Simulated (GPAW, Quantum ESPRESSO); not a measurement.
# O K ELNES/XANES of CdO (Monteponite, Fm-3m) from DFT, part 3 of 4

Aim: the O K edge of CdO (Monteponite, Fm-3m) by two routes, a Lanczos recursion (XSpectra) and a sum over empty bands (GPAW), to see which features are robust.

Quantum ESPRESSO 7.5 and GPAW 26.7.0; core-hole supercells, plane-wave PAW PBE.

So far. Step 8 (Spectrum with XCH, O atom 2 (Quantum ESPRESSO)): The total-energy difference is 537.49 eV. One term is added: -8.91 eV, since the hole is spin-paired here and a spin-polarised one costs that much less in the free atom (computed apart). The photon energy is then 528.58 eV. The functional leaves an error of a few eV in such absolute values.

## Step 9: Another broadening

Level of this step: X-ray absorption near-edge structure, plane-wave PAW PBE, one-electron final states by a Lanczos continued fraction (Quantum ESPRESSO).

The final state's lifetime shortens with energy, so measured features broaden above the edge; the saved Lanczos coefficients are redrawn with a width that grows.

xspectra_plot.in

```
&input_xspectra
   calculation='xanes_dipole', edge='K'
   prefix='x', outdir='tmp', xiabs=2, xe0=12.7004
   xonly_plot=.true., x_save_file='xanes.sav'
   xniter=3000, xcheck_conv=20, xerror=0.005
   xcoordcrys=.false., xepsilon(1)=1, xepsilon(2)=0, xepsilon(3)=0
/
&plot
   xnepoint=413, xemin=-10, xemax=45, terminator=.true., cut_occ_states=.true.
   gamma_mode='variable', gamma_energy(1)=4, gamma_energy(2)=25, gamma_value(1)=0.3, gamma_value(2)=2.5
/
&pseudos
   filecore='../O.wfc'
/
&cut_occ
   cut_desmooth=0.1, cut_stepl=0.05, cut_stepu=0.05, cut_ierror=1e-5
/
6 6 6 0 0 0
```

Command:

```
$ OMP_NUM_THREADS=1 xspectra.x -in xspectra_plot.in > xspectra_plot.out
```

Numbers of over 12 decimals in the logs are rounded to 6 here.

Output:

```text
     [... banner and references ...]
Reading input_file
     -------------------------------------------------------------------------

     calculation: xanes_dipole

     xonly_plot: TRUE
        => only the spectrum plot

     main plot parameters:
        cut_occ_states: TRUE
        gamma_mode:  variable
        -> first, constant up to point ( 4.00, 0.30) [eV]
        -> then, linear up to point (25.00, 2.50) [eV]
        -> finally, constant up to xemax
        xemin [eV]: -10.00
        xemax [eV]:  45.00
        xnepoint:  413
[...]
xemin [eV]: -10.00
        xemax [eV]:  45.00
        xnepoint:  413
        energy-dependent broadening parameter:
         -> first, constant up to point ( 4.00, 0.30) [eV]
         -> then, linear up to point (25.00, 2.50) [eV]
         -> finally, constant up to xemax
        Core level energy [eV]:  -543.1
         (from electron binding energy of neutral atoms in X-ray data booklet)

     Cross-section successfully written in xanes.dat

     -------------------------------------------------------------------------
                                END JOB XSpectra
     -------------------------------------------------------------------------
[key lines of the parts left out:]
Fermi level [eV]:  12.8810
```

Wall time 6 s (1 MPI rank of Arm Neoverse V2, shared host); peak memory 0.04 GiB.

With a Lorentzian half width 0.3 eV up to 4 eV, rising linearly to 2.5 eV at 25 eV, the maxima are 2.0 eV (2.06), 2.7 eV (2.09), 4.3 eV (1.97), 5.6 eV (1.94), 9.8 eV (0.91) and 22.3 eV (1.33).

## Step 10: Ground state of the crystal (GPAW)

The second program starts from its own ground state, on the same cell and functional.

scf.py

```python
import numpy as np
from ase import Atoms
from ase.parallel import parprint, paropen
from gpaw import GPAW, PW, FermiDirac, Mixer, MixerDif, setup_paths
from gpaw.test import gen
setup_paths.insert(0, '.')
gen('O', name='nch1s', xcname='PBE', corehole=(1, 0, 0), write_xml=True)
from gpaw.mpi import world
world.barrier()

atoms = Atoms('CdO',
    cell=[[0, 2.3495, 2.3495],
     [2.3495, 0, 2.3495],
     [2.3495, 2.3495, 0]],
    scaled_positions=[[0, 0, 0],
     [0.5, 0.5, 0.5]],
    pbc=True)
atoms.calc = calc = GPAW(legacy_gpaw=True, mode=PW(500), xc='PBE', setups={1: 'nch1s'},
    kpts={'size': (9, 9, 9), 'gamma': True}, occupations=FermiDirac(0.05),
    charge=0, mixer=Mixer(0.1, 5, 50), maxiter=150,
    convergence={'density': 0.0001}, txt='scf.txt')
energy = atoms.get_potential_energy() + calc.get_reference_energy()
ef = calc.get_fermi_level()
out = dict(energy=energy, fermi=ef, forces=atoms.get_forces().tolist())
parprint(f'all-electron energy {energy:.4f} eV, Fermi level {ef:.4f} eV')
ev = np.array([[calc.get_eigenvalues(k, s) for k in range(len(calc.get_ibz_k_points()))] for s in range(calc.get_number_of_spins())])
out['homo'], out['lumo'], out['counts'] = ev[ev < ef].max(), ev[ev > ef].min(), sorted(set((ev < ef).sum((0, 2)).tolist()))
out['filled'] = (ev[:, 0] < ef).sum(1).tolist()
import json
with paropen('out.json', 'w') as f:
    json.dump(out, f)
```

Command:

```
$ OMP_NUM_THREADS=1 mpirun -n 4 gpaw python scf.py
```

Output:

```text
Input parameters:
  convergence: {density: 0.0001}
  kpts: {gamma: True,
         size: (9, 9, 9)}
  maxiter: 150
  mixer: {backend: pulay,
          beta: 0.1,
          method: separate,
          nmaxold: 5,
          weight: 50}
  mode: {ecut: 500.0,
         name: pw}
  occupations: {fixmagmom: False,
                name: fermi-dirac,
                width: 0.05}
  setups: {1: nch1s}
  xc: PBE

Initialize ...

[...]
2s(2) :    -0.880545     1.081993
*s    :     0.119455
2p(4) :    -0.331818     0.878848
*p    :     0.668182
*d    :     0.000000
--------------------------------

Diagonalizing with gridspacing h=0.050

state   all-electron     PAW
-------------------------------
2s:      -0.880545    -0.881653
2p:      -0.331818    -0.335594
*d:                    0.049820
*f:                    0.077145
-------------------------------
all-electron energy -154221.6914 eV, Fermi level 6.5749 eV
[key lines of the parts left out:]
Converged after 11 iterations.
Dipole moment: (-0.000000, -0.000000, -0.000000) |e|*Ang
Free energy:     -7.721055
Fermi level: 6.57488
```

The mesh shows no gap, so the system is treated as a metal and the core electron is put at the Fermi level (neutral cell).

## Step 11: Spectrum without a core hole, O atom 2 (GPAW)

This cheap baseline ignores the attraction of the hole: it shows the absorber's empty states as they are in the ground state. The data set with a hole of occupation 0 only carries the core orbital.

xas.py

```python
import numpy as np
from ase import Atoms
from ase.parallel import parprint, paropen
from gpaw import GPAW, PW, FermiDirac, Mixer, MixerDif, setup_paths
from gpaw.test import gen
setup_paths.insert(0, '.')
gen('O', name='nch1s', xcname='PBE', corehole=(1, 0, 0), write_xml=True)
from gpaw.mpi import world
world.barrier()

atoms = Atoms('CdO',
    cell=[[0, 2.3495, 2.3495],
     [2.3495, 0, 2.3495],
     [2.3495, 2.3495, 0]],
    scaled_positions=[[0, 0, 0],
     [0.5, 0.5, 0.5]],
    pbc=True)
atoms.calc = calc = GPAW(legacy_gpaw=True, mode=PW(500), xc='PBE', setups={1: 'nch1s'},
    kpts={'size': (12, 12, 12), 'gamma': True}, occupations=FermiDirac(0.1),
    charge=0, mixer=Mixer(0.1, 5, 50), maxiter=150,
    convergence={'density': 0.0001}, txt='scf.txt')
energy = atoms.get_potential_energy() + calc.get_reference_energy()
ef = calc.get_fermi_level()
out = dict(energy=energy, fermi=ef, forces=atoms.get_forces().tolist())
parprint(f'all-electron energy {energy:.4f} eV, Fermi level {ef:.4f} eV')
ev = np.array([[calc.get_eigenvalues(k, s) for k in range(len(calc.get_ibz_k_points()))] for s in range(calc.get_number_of_spins())])
out['homo'], out['lumo'], out['counts'] = ev[ev < ef].max(), ev[ev > ef].min(), sorted(set((ev < ef).sum((0, 2)).tolist()))
out['filled'] = (ev[:, 0] < ef).sum(1).tolist()

from ase.units import Ha
from gpaw.xas import dipole_matrix_elements
nb = int(calc.get_number_of_electrons() / 2) + 19
top = nb
nscf = calc.fixed_density(kpts={'size': (8, 8, 8), 'gamma': True},
    convergence={'eigenstates': 1.0}, txt='nscf.txt')
nscf.diagonalize_full_hamiltonian(nbands=nb)
cell = atoms.cell.array
ops = [cell.T @ U.T @ np.linalg.inv(cell.T) for U in nscf.wfs.kd.symmetry.op_scc]
E = np.arange(-25, 34, 0.1)
fwhm = np.interp(E, [4, 25], [0.9, 3.5])
Y, X, zero, highest = 0, 0, 1e9, 1e9
for spin in range(nscf.get_number_of_spins()):
    wfs = nscf.wfs
    A = dipole_matrix_elements(wfs.setups[1])
    eps = np.zeros((wfs.kd.nibzkpts, nb))
    d = np.zeros((3, A.shape[1], wfs.kd.nibzkpts, nb), complex)
    for kpt in wfs.kpt_u:
        if kpt.s == spin and 1 in kpt.P_ani:
            eps[kpt.k] = kpt.eps_n * Ha
            d[:, :, kpt.k] = (kpt.weight * wfs.nspins / 2) ** 0.5 * np.inner(A, kpt.P_ani[1])
    world.sum(eps)
    world.sum(d)
    T = np.einsum('amkn,bmkn->abkn', d, d.conj()).real
    T = sum(np.einsum('ai,ijkn,bj->abkn', R, T, R) for R in ops) / len(ops)
    empty = eps > ef
    zero, highest = min(zero, eps[empty].min()), min(highest, eps[:, top - 1].min())
    lines = [(eps, T, empty)] if spin == 0 else lines + [(eps, T, empty)]
for eps, T, empty in lines:
    f = np.einsum('aakn->akn', T).reshape(3, -1)
    x = eps.ravel() - zero
    w = np.interp(x, E, fwhm) / 2.35482
    g = np.exp(-0.5 * ((E[:, None] - x) / w) ** 2) / (w * (2 * np.pi) ** 0.5)
    Y = Y + (f * empty.ravel()) @ g.T
    X = X + (f * ~empty.ravel()) @ g.T
out.update(E=E.round(2).tolist(), xas=Y.tolist(), xes=X.tolist(), zero=zero, valid=highest - zero, nk=len(eps), nb=nb)
for i in range(0, len(E), 10):
    parprint(f'{E[i]:7.2f}', *(f'{v:10.3e}' for v in Y[:, i]))
import json
with paropen('out.json', 'w') as f:
    json.dump(out, f)
```

Command:

```
$ OMP_NUM_THREADS=1 mpirun -n 4 gpaw python xas.py
```

Output:

```text
Input parameters:
  convergence: {density: 0.0001}
  kpts: {gamma: True,
         size: (12, 12, 12)}
  maxiter: 150
  mixer: {backend: pulay,
          beta: 0.1,
          method: separate,
          nmaxold: 5,
          weight: 50}
  mode: {ecut: 500.0,
         name: pw}
  occupations: {fixmagmom: False,
                name: fermi-dirac,
                width: 0.1}
  setups: {1: nch1s}
  xc: PBE

Initialize ...

[...]
*p    :     0.668182
*d    :     0.000000
--------------------------------

Diagonalizing with gridspacing h=0.050

state   all-electron     PAW
-------------------------------
2s:      -0.880545    -0.881653
2p:      -0.331818    -0.335594
*d:                    0.049820
*f:                    0.077145
-------------------------------
all-electron energy -154221.6875 eV, Fermi level 6.7183 eV
[...]
32.00  6.417e-05  6.417e-05  6.417e-05
  33.00  8.173e-05  8.173e-05  8.173e-05
[key lines of the parts left out:]
Converged after 11 iterations.
Dipole moment: (-0.000000, -0.000000, -0.000000) |e|*Ang
Free energy:     -7.718456
Fermi level: 6.71828
```

The O K spectrum, O atom 2, no core hole (energy from the lowest empty level; intensity scaled to a mean of 1 over the first 20 eV):

```csv
E (eV),intensity
-2.0,0.00
-1.4,0.00
-0.8,0.01
-0.2,0.11
0.4,0.17
1.0,0.26
1.6,0.57
2.2,0.58
2.8,1.27
3.4,1.60
4.0,1.99
4.6,1.92
5.2,1.54
5.8,1.67
6.4,1.75
7.0,2.37
7.6,2.79
8.2,2.45
8.8,1.81
9.4,1.23
10.0,0.86
10.6,0.86
11.2,1.08
11.8,1.18
12.4,1.01
13.0,0.70
13.6,0.47
14.2,0.36
14.8,0.32
15.4,0.30
16.0,0.27
16.6,0.25
17.2,0.24
17.8,0.25
18.4,0.29
19.0,0.33
19.6,0.38
20.2,0.43
20.8,0.51
21.4,0.63
22.0,0.83
22.6,1.08
23.2,1.36
23.8,1.60
24.4,1.74
25.0,1.76
25.6,1.65
26.2,1.46
26.8,1.24
27.4,1.01
28.0,0.80
28.6,0.62
29.2,0.51
29.8,0.46
30.4,0.49
31.0,0.58
31.6,0.71
```

Main maxima below 24 eV (height): 4.3 eV (2.16), 7.6 eV (2.79) and 11.7 eV (1.18). 

The same matrix elements for filled bands give the O K emission of O atom 2 (ground-state approximation; energy from the lowest empty level, largest value 1):

```csv
E (eV),emission
-24.00,0.00
-23.25,0.00
-22.50,0.00
-21.75,0.00
-21.00,0.00
-20.25,0.00
-19.50,0.00
-18.75,0.00
-18.00,0.00
-17.25,0.00
-16.50,0.00
-15.75,0.00
-15.00,0.00
-14.25,0.00
-13.50,0.00
-12.75,0.00
-12.00,0.00
-11.25,0.00
-10.50,0.00
-9.75,0.00
-9.00,0.01
-8.25,0.19
-7.50,0.18
-6.75,0.03
-6.00,0.00
-5.25,0.10
-4.50,0.56
-3.75,0.46
-3.00,0.72
-2.25,1.00
-1.50,0.89
-0.75,0.29
0.00,0.01
0.75,0.00
1.50,0.00
2.25,0.00
3.00,0.00
```

Emission maxima: -7.8 eV (0.25), -4.4 eV (0.59) and -2.4 eV (1.00).

## Step 12: Supercell without a hole, the energy reference (GPAW)

Total energies of two programs can't be mixed, so the cell and mesh of GPAW's hole run get a reference energy of their own.

scf.py: that of step 10 with these lines changed.

```diff
@@ -10,11 +10,21 @@
 
-atoms = Atoms('CdO',
-    cell=[[0, 2.3495, 2.3495],
-     [2.3495, 0, 2.3495],
-     [2.3495, 2.3495, 0]],
+atoms = Atoms('Cd6O6',
+    cell=[[2.3495, 4.699, 2.3495],
+     [4.699, -2.3495, -2.3495],
+     [-2.3495, 4.699, -2.3495]],
     scaled_positions=[[0, 0, 0],
-     [0.5, 0.5, 0.5]],
+     [0.5, 0.33333333, 0.16666667],
+     [0, 0.66666667, 0.33333333],
+     [0, 0.33333333, 0.66666667],
+     [0.5, 0.66666667, 0.83333333],
+     [0.5, 0, 0.5],
+     [0.75, 0, 0.75],
+     [0.25, 0.33333333, 0.91666667],
+     [0.75, 0.66666667, 0.08333333],
+     [0.75, 0.33333333, 0.41666667],
+     [0.25, 0.66666667, 0.58333333],
+     [0.25, 0, 0.25]],
     pbc=True)
-atoms.calc = calc = GPAW(legacy_gpaw=True, mode=PW(500), xc='PBE', setups={1: 'nch1s'},
-    kpts={'size': (9, 9, 9), 'gamma': True}, occupations=FermiDirac(0.05),
+atoms.calc = calc = GPAW(legacy_gpaw=True, mode=PW(500), xc='PBE', setups={6: 'nch1s'},
+    kpts={'size': (4, 4, 4), 'gamma': True}, occupations=FermiDirac(0.1),
     charge=0, mixer=Mixer(0.1, 5, 50), maxiter=150,
```

Command:

```
$ OMP_NUM_THREADS=1 mpirun -n 4 gpaw python scf.py
```

Output:

```text
Input parameters:
  convergence: {density: 0.0001}
  kpts: {gamma: True,
         size: (4, 4, 4)}
  maxiter: 150
  mixer: {backend: pulay,
          beta: 0.1,
          method: separate,
          nmaxold: 5,
          weight: 50}
  mode: {ecut: 500.0,
         name: pw}
  occupations: {fixmagmom: False,
                name: fermi-dirac,
                width: 0.1}
  setups: {6: nch1s}
  xc: PBE

Initialize ...

[...]
2s(2) :    -0.880545     1.081993
*s    :     0.119455
2p(4) :    -0.331818     0.878848
*p    :     0.668182
*d    :     0.000000
--------------------------------

Diagonalizing with gridspacing h=0.050

state   all-electron     PAW
-------------------------------
2s:      -0.880545    -0.881653
2p:      -0.331818    -0.335594
*d:                    0.049820
*f:                    0.077145
-------------------------------
all-electron energy -925330.1420 eV, Fermi level 6.7244 eV
[key lines of the parts left out:]
Converged after 14 iterations.
Dipole moment: (0.000007, -0.000033, 0.000007) |e|*Ang
Free energy:    -46.326248
Fermi level: 6.72442
```

Reference energy: -925330.142 eV with the cores included.

(Continued in part 4 of 4.)

[Banner, clock and machine lines of the logs are left out without a mark of their own.]

[Logs are printed without paths, hosts, clocks, repeated set-up lines and the standing remarks that a program may print on its own settings, such as how far it seeks lower states.]

[Hosts, paths, dates, database ids (printed as entryN), source tags and the programs' standing remarks are cut or masked in the printed files.]

[Lists of maxima count a maximum above −3 eV only where it reaches 4 % of the highest in the window and stands out from its surroundings by 2 % of it (1.5 % where it reaches 55 %); shoulders and weaker maxima are passed over, and of the rest the first, up to two pre-edge ones and the few strongest are named.]
